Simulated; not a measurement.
# Calculated records

```
! title: Effective band structure of Cs2NaLaCl6
! method: DFT, LDA+U, plane-wave PAW, default files, scalar-relativistic (and 1 further level or step)
! program: unnamed code
! settings of one run: cutoff 420 eV, 4×4×4 k-mesh, Fermi-Dirac occupations, smearing width 0.02 eV, photon energies (21.2, 100, 1486.7, 9251.7) eV, gaussian fwhm 0.6 eV, lorentzian fwhm at zero 0.05 eV, lorentzian slope 0.08 eV per eV, sample temperature 300 K, light unpolarised, analyser angle 54.7 deg from the beam (unpolarised) or the polarisation (linear), emission gaussian fwhm 0.3 eV, DOS k mesh 6×6×6, DOS method tetrahedron, spectral half width 0.05 eV, supercell matrix ([0, 1, 1], [1, 0, 1], [1, 1, 0]), primitive lattice ([5.579544, 0.0, 0.0], [0.0, 5.579544, 0.0], [0.0, 0.0, 5.579544]) Å, paw
! cost: 2 runs, 34 s in all on 4 threads of AMD EPYC 9R14 (Zen 4), shared host (the runs of this entry)
! notes: Spin–orbit coupling is left out, which matters for the heavy atoms here. Semilocal Kohn–Sham gaps are too small.
! least gap of the main run, on its meshes and path: 4.78 eV
! valence top among the solved points: 0.00 eV, weight 1.00 at (0.50, 0.50, 0.50) of the small cell's zone
! conduction bottom among the solved points: 4.78 eV, weight 0.99 at (0.00, 0.00, 0.00) of the small cell's zone
! weight of the stored levels near the edges (6 eV each way at most) held by levels of under half a state: 17 %, in 11.4 levels a point
! strongest listed peak within 13 eV of the zero, at 1486.7 eV: 5.9 eV binding, mostly Cs 5p
! strongest listed peak within 13 eV of the zero, at 21.2 eV: 0.5 eV binding, mostly Cl 3p
CELL_PARAMETERS angstrom
0.00000 5.57954 5.57954
5.57954 0.00000 5.57954
5.57954 5.57954 0.00000
ATOMIC_POSITIONS crystal
La 0.00000 0.00000 0.00000
Cs 0.25000 0.25000 0.25000
Cs 0.75000 0.75000 0.75000
Cl 0.75122 0.75122 0.24878
Cl 0.75122 0.24878 0.75122
Cl 0.24878 0.75122 0.24878
Cl 0.24878 0.75122 0.75122
Cl 0.24878 0.24878 0.75122
Cl 0.75122 0.24878 0.24878
Na 0.50000 0.50000 0.50000
```

[Logs are printed without paths, hosts, clocks, repeated set-up lines and the standing remarks that a program may print on its own settings, such as how far it seeks lower states.]

[Hosts, paths, dates, database ids (printed as entryN), source tags and the programs' standing remarks are cut or masked in the printed files.]

[Maps of the electrostatic potential energy from the program leave out the sawtooth potential of an applied field or a dipole correction, so their vacuum need not be flat; work functions include it.]
